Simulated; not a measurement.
## The self-interstitial Ti_i (4-fold void) in TiO2 (I4_1/amd) at charge +2

How does the lattice of TiO2 (I4_1/amd) respond to Ti_i (4-fold void) at charge +2, and which states lie at the filling edge? The model is a cell of 96 host atoms with 1 Ti put in.

Main program and level: unnamed code; plane-wave PAW DFT, r2SCAN; relaxation and single points of a defect supercell at fixed charge in a uniform background.

## (1) The starting structure

The cell holds 97 atoms: 33 Ti and 64 O. Its edges and angles: a = 10.684 Å, b = 10.684 Å, c = 9.593 Å, α = 90.0°, β = 90.0°, γ = 90.0°. It derives from TiO2 (space group I4_1/amd). Nearest the centre at fractional (0.525, 0.475, 0.410): Ti97 at 0.00 Å, O85 at 1.98 Å, O66 at 1.98 Å, O81 at 1.98 Å, O12 at 1.98 Å, Ti77 at 2.46 Å, Ti8 at 2.46 Å, Ti75 at 2.57 Å. The cell carries charge +2.

Screening for the image-charge correction: ε∞ = (6.86, 6.86, 6.30), ε0 = (65.68, 65.68, 30.22), computed on the host (DFPT, PBEsol, on the r2SCAN cell), and a cell off the functional's own equilibrium shifts the ionic part.

The cell's shortest repeat is 9.6 Å.

## (2) Geometry, r2SCAN

Each atom starts 0.05 Å or so off its site in a random direction: a symmetric start keeps its symmetry, and would miss off-centre moves and Jahn–Teller distortions. Forces are taken at one point at (¼, ¼, ¼). The cell holds 2 electrons fewer than the neutral one, with a uniform background that keeps it neutral on the whole.

Contents of qp2.relax/input.yaml:

```yaml
crystal:
  lattice:
    - [3.77722781, 3.77722781, 0.0]
    - [-3.77722781, 3.77722781, 0.0]
    - [0.0, 0.0, 9.59309384]
  atoms:
    - { symbol: Ti, position: [0.0, 0.0, 0.0] }
    - { symbol: Ti, position: [0.0, 0.5, 0.5] }
    - { symbol: Ti, position: [0.5, 0.0, 0.5] }
    - { symbol: Ti, position: [0.5, 0.5, 0.0] }
    - { symbol: Ti, position: [0.25, 0.25, 0.25] }
    - { symbol: Ti, position: [0.25, 0.75, 0.75] }
    - { symbol: Ti, position: [0.75, 0.25, 0.75] }
    - { symbol: Ti, position: [0.75, 0.75, 0.25] }
    - { symbol: O, position: [0.25, 0.25, 0.45716038] }
    - { symbol: O, position: [0.25, 0.75, 0.95716038] }
    - { symbol: O, position: [0.75, 0.25, 0.95716038] }
    - { symbol: O, position: [0.75, 0.75, 0.45716038] }
    - { symbol: O, position: [0.0, 0.0, 0.20716038] }
    - { symbol: O, position: [0.0, 0.5, 0.70716038] }
    - { symbol: O, position: [0.5, 0.0, 0.70716038] }
    - { symbol: O, position: [0.5, 0.5, 0.20716038] }
    - { symbol: O, position: [0.25, 0.25, 0.04283962] }
    - { symbol: O, position: [0.25, 0.75, 0.54283962] }
    - { symbol: O, position: [0.75, 0.25, 0.54283962] }
    - { symbol: O, position: [0.75, 0.75, 0.04283962] }
    - { symbol: O, position: [0.0, 0.0, 0.79283962] }
    - { symbol: O, position: [0.0, 0.5, 0.29283962] }
    - { symbol: O, position: [0.5, 0.0, 0.29283962] }
    - { symbol: O, position: [0.5, 0.5, 0.79283962] }
  supercell: [2, 2, 1]
  defects:
    - { interstitial: { symbol: Ti, position: [0.525047, 0.474953, 0.409533] } }
total_charge: 2
basis:
  ecutwfc: 500
  xc_grid: 2
hamiltonian:
  xc: r2scan
  pseudopotentials: { kind: paw, paw: { folder: soft_1 } }
kpoints:
  mp_grid: { grid: [1, 1, 1], shift: [0.25, 0.25, 0.25] }
scf:
  occupations: { method: fixed }
  max_iter: 80
output:
  forces: true
  charged_corrections: { epsilon: [6.86, 6.86, 6.3], static_epsilon: [65.68, 65.68, 30.22] }
relax:
  f_tol: 0.02
  max_steps: 80
  random_displacement: { amplitude: 0.05, seed: 8091 }
checkpoint:
  write: "../qp2.relax.run"
  compress: false
  write_wavefunctions: true
  write_every: 100000
```

Command:

```sh
$ dft run input.yaml --threads 32 --pin off --max-ram 56524MiB --backend cuda --events-out ev --progress --plain --runs-dir out --max-vram 78GiB
```

The log of the run:

```text
Engine: dft, aarch64-unknown-linux-gnu
[...]
Pseudopotential: Ti, paw, valence charge 12, recommended cutoff 500 eV (meta_gga), soft_1/Ti.paw
Pseudopotential: O, paw, valence charge 6, recommended cutoff 500 eV (meta_gga), soft_1/O.paw
Functional definition: r2SCAN
[...]
Crystal: 97 atoms, lattice volume = 1094.952 Å³
Basis set: ecut = 500 eV, 27819 PW (Γ), exchange–correlation on 160×160×144 points (8 copies of the dense FFT grid, shifted against one another)
Bands: 486, of which v1, the nominal top of the filled ones, is band 389 counted from 1 (388 counted from 0)
[...]
k-points: 1
[...]
Functional: x = r2scan, c = r2scan; τ floored in thin density (d = 2e-4 eV/Å³)
[...]
SCF iter  14: F=-119202.742842 eV  HF=-119202.742841 eV  |F-HF|=2.78e-7  |Δ(HF+E_count)|=   1.08e-7  Δρ=1.27e-5  dr2=1.32e-6  dr2_τ=1.27e-7  ethr=1.29e-9  ⟨swp⟩=4.0  Hψ=1448  notcnv=0
SCF 1 converged in 14 iterations: F = -119202.742842 eV  dr2 = 1.32e-6
[...]
relax step   1: F+E_penalty+E_count = -119202.74284171 eV  Δ(F+E_penalty+E_count) = +0.000e0 eV  max|allowed force component| = 5.297e0 eV/Å  Δτ_max = 0.0000 Å  (14 SCF iters, dr2 threshold 1.00e-5 eV [...]
[...]
SCF 2 converged in 8 iterations: F = -119206.745186 eV  dr2 = 2.96e-5
[...]
relax step   4: F+E_penalty+E_count = -119207.82844551 eV  Δ(F+E_penalty+E_count) = -7.524e-2 eV  max|allowed force component| = 3.714e-1 eV/Å  Δτ_max = 0.1660 Å  (8 SCF iters, dr2 threshold 3.98e-5 e [...]
[...]
SCF 9 converged in 6 iterations: F = -119207.997871 eV  dr2 = 3.15e-5
[...]
SCF 11 converged in 13 iterations: F = -119207.934071 eV  dr2 = 4.96e-5
[...]
SCF 23 converged in 10 iterations: F = -119208.328990 eV  dr2 = 1.87e-8
[...]
SCF 25 converged in 2 iterations: F = -119208.329597 eV  dr2 = 8.32e-8
[...]
```

Wall time 25 s (1 × NVIDIA GB200 with 32 threads of Arm Neoverse V2, shared host); peak memory 2.1 GiB.

Relaxation path (22 of 24):

```csv
step,energy less that of the first step (eV),largest force component (eV/Å)
1,0.0000,5.2967
2,-4.0023,1.7832
3,-5.0104,0.5964
4,-5.0856,0.3714
5,-5.0561,1.0096
6,-5.2178,0.1541
8,-5.2421,0.2417
9,-5.2550,0.2685
10,-5.2801,0.2878
11,-5.1912,1.6156
12,-5.3227,0.2143
13,-5.3322,0.2320
14,-5.1358,0.8343
15,-5.3602,0.2234
16,-5.3892,0.2721
17,-5.4632,0.4264
19,-5.5474,0.5344
20,-5.4927,0.3028
21,-5.5782,0.1175
22,-5.5846,0.0599
23,-5.5861,0.0370
24,-5.5868,0.0195
```

Relaxation steps 5, 11, 14, 18, 20 were tried and not accepted.

The atoms that moved most (Å, from the sites as typed, ahead of the random displacement, the mean shift of all atoms taken out):

```csv
atom,dx,dy,dz,length
Ti97,-0.375,-0.007,0.438,0.577
O85,0.005,-0.002,0.552,0.552
Ti75,0.146,0.156,0.001,0.214
Ti50,0.143,-0.156,0.002,0.212
Ti74,-0.138,0.156,0.001,0.208
Ti27,-0.135,-0.156,0.002,0.206
Ti73,0.004,0.000,-0.199,0.199
O43,0.163,0.002,-0.109,0.196
```

The largest force component ends at 0.0195 eV/Å, within the tolerance of 0.02 eV/Å. The energy fell by 5.59 eV, counted from the randomly displaced start.

Neighbours of Ti97 at the end:

```csv
atom,distance (Å)
O85,1.827
O43,1.878
O66,1.878
O12,1.913
O81,1.916
Ti8,2.872
Ti77,2.878
Ti27,2.906
Ti50,2.908
Ti74,2.918
Ti75,2.919
```

## (3) Single point on the relaxed structure

Defect states can disperse in a cell of this size, so the energy is taken again at a 2×2×2 shifted mesh, on the relaxed structure. This run also reports how far each state near the gap is spread.

The sampling is now a 2×2×2 shifted mesh.

Contents of qp2.point/input.yaml:

```yaml
crystal:
  checkpoint: "../qp2.relax.run"
  host: checkpoint
total_charge: 2
basis:
  ecutwfc: 500
  xc_grid: 2
hamiltonian:
  xc: r2scan
  pseudopotentials: { kind: paw, paw: { folder: soft_1 } }
kpoints:
  mp_grid: { grid: [2, 2, 2], shift: [0.5, 0.5, 0.5] }
scf:
  occupations: { method: fermi_dirac, width: 0.01 }
  max_iter: 80
output:
  forces: true
  eigenvalues: true
  charged_corrections:
    epsilon: [6.86, 6.86, 6.3]
    static_epsilon: [65.68, 65.68, 30.22]
    defect_position: [0.525047, 0.474953, 0.409533]
  eigenstates: { localisation: true }
  populations: true
checkpoint:
  read: "../qp2.relax.run"
  write: "../qp2.point.run"
  compress: false
  write_wavefunctions: false
  write_every: 100000
```

The log of the run:

```text
crystal.checkpoint: the structure is that of <dir>, a `relax` run, at its step 24: its result, under r2scan at a charge of 2 e; 97 atoms read, 0 with a starting moment; crystal.structure_sha256 for th [...]
[...]
Crystal: 97 atoms, lattice volume = 1094.952 Å³
Basis set: ecut = 500 eV, 27819 PW (Γ), exchange–correlation on 160×160×144 points (8 copies of the dense FFT grid, shifted against one another)
Bands: 486, of which v1, the nominal top of the filled ones, is band 389 counted from 1 (388 counted from 0)
[...]
SCF iter   2: F=—  HF=-119208.308445 eV  |F-HF|=—  |Δ(HF+E_count)|=   2.69e-3  Δρ=7.40e-4  dr2=1.20e-2  dr2_τ=7.47e-4  ethr=4.20e-6  ⟨swp⟩=5.5  Hψ=3128  notcnv=0
[...]
SCF iter   7: F=—  HF=-119208.308233 eV  |F-HF|=—  |Δ(HF+E_count)|=   1.23e-6  Δρ=9.08e-6  dr2=8.57e-7  dr2_τ=5.57e-8  ethr=1.26e-9  ⟨swp⟩=2.0  Hψ=2742  notcnv=0
SCF iter   8: F=—  HF=-119208.308233 eV  |F-HF|=—  |Δ(HF+E_count)|=   6.14e-8  Δρ=4.51e-6  dr2=3.02e-7  dr2_τ=1.74e-8  ethr=1.10e-10  ⟨swp⟩=2.0  Hψ=2752  notcnv=0
[...]
SCF 1 converged in 9 iterations: F = -119208.308233 eV  dr2 = 9.94e-8
[...]
SCF converged after 9 iterations
[...]
--- Löwdin populations: 97 sites ---
[...]
spilling = 0.003178 (of n_electrons = 778.000000)
[...]
```

Run time: 5.6 s. Hardware: 1 × NVIDIA GB200 with 32 threads; peak memory 3 GiB.

Reading the cycles: dr2 is the Hartree energy of the density residual (eV), the measure of convergence; HF is the Harris–Foulkes estimate of the energy, which meets the free energy F at convergence.

Under r2SCAN at a 2×2×2 shifted mesh the largest force component on this structure is 0.10 eV/Å.

States next to the filling edge at the first k-point, on the run's own zero (eigenstates.tsv). The participation number counts the atoms that a state is spread over, of 97; bands count from 0.

```csv
spin,band,energy (eV),occupation,participation,largest share on,share
both,383,6.814,2.00,28.8,O13,0.08
both,384,6.832,2.00,34.9,O61,0.07
both,385,6.864,2.00,35.6,O17,0.06
both,386,6.946,2.00,24.4,O38,0.07
both,387,7.018,2.00,28.6,O85,0.06
both,388,10.033,1.99,46.8,Ti4,0.03
both,389,10.131,0.03,42.8,Ti97,0.06
both,390,10.291,0.00,10.4,Ti8,0.18
both,391,10.351,0.00,37.1,Ti5,0.06
both,392,10.415,0.00,24.5,Ti97,0.09
both,393,10.506,0.00,23.8,Ti73,0.13
```

From the caveats of place-levels on the r2SCAN run of this state at a 2×2×2 shifted mesh, each cut to its opening words:

- charge +2: it parts from the run at its places by a charge that spreads by about 4.8 Å along one vector (1.9 Å or more is wide), by its potential at epsilon [6.86, 6.86, [...]
- charge +2: its displacements don't fall off away from the defect: farther atoms stand 0.026 Å off the host's places

## (4) Summary of results

- charge: +2
- total moment: none, the run has no spin polarisation
- energy over the lowest state of this charge, uncorrected: 0.04 eV
- energy gained in the first finished relaxation of this state as set up: 5.59 eV, from the start as set up
- largest displacement from the places given at the start: 0.58 Å
- neighbours of Ti97: O 1.83, O 1.88, O 1.88, O 1.91, O 1.92, Ti 2.87, Ti 2.88, Ti 2.91, Ti 2.91, Ti 2.92, Ti 2.92 Å
- states at the filling edge: filled in part

**Reading.** At charge +2 the cell relaxes by 5.59 eV from its start (a figure that depends in part on that start) in its first finished relaxation; after the last one (r2SCAN) atoms stand up to 0.58 Å from the places given at the start. place-levels (r2SCAN) holds charge +2 at 2 μB (lowest) and 0 μB (0.13 eV over the lowest), and puts (+3/+2) at 2.54 eV (with band filling) (no change of the lowest state) and (+2/+1) at 2.56 eV (with band filling) (no change of the lowest state) above the valence top, with a gap of 2.54 eV. Another run of this charge, with another spin or start, lies 0.04 eV lower under r2SCAN at a 2×2×2 shifted mesh, a margin that sampling or further relaxation can turn. The energy fell by 5.587 eV from the randomly displaced start; against the sites as typed, Ti97 ends farthest off, by 0.58 Å, once the mean shift is taken out. Under r2SCAN at a 2×2×2 shifted mesh, some levels at the filling edge are filled in part, under a smearing of 0.01 eV. What this leaves open: r2SCAN makes the gap too small and tends to spread out bound carriers.

[Logs are printed without paths, hosts, clocks, repeated set-up lines and the standing remarks that a program may print on its own settings, such as how far it seeks lower states.]

[Hosts, paths, dates, database ids (printed as entryN), source tags and the programs' standing remarks are cut or masked in the printed files.]

[A defect's name tells the site on which it was built; relaxed atoms can leave that site.]

[For some hosts the program warned that the k-mesh of the response run may be too coarse for force constants and the static dielectric constant; such warnings are not shown here.]
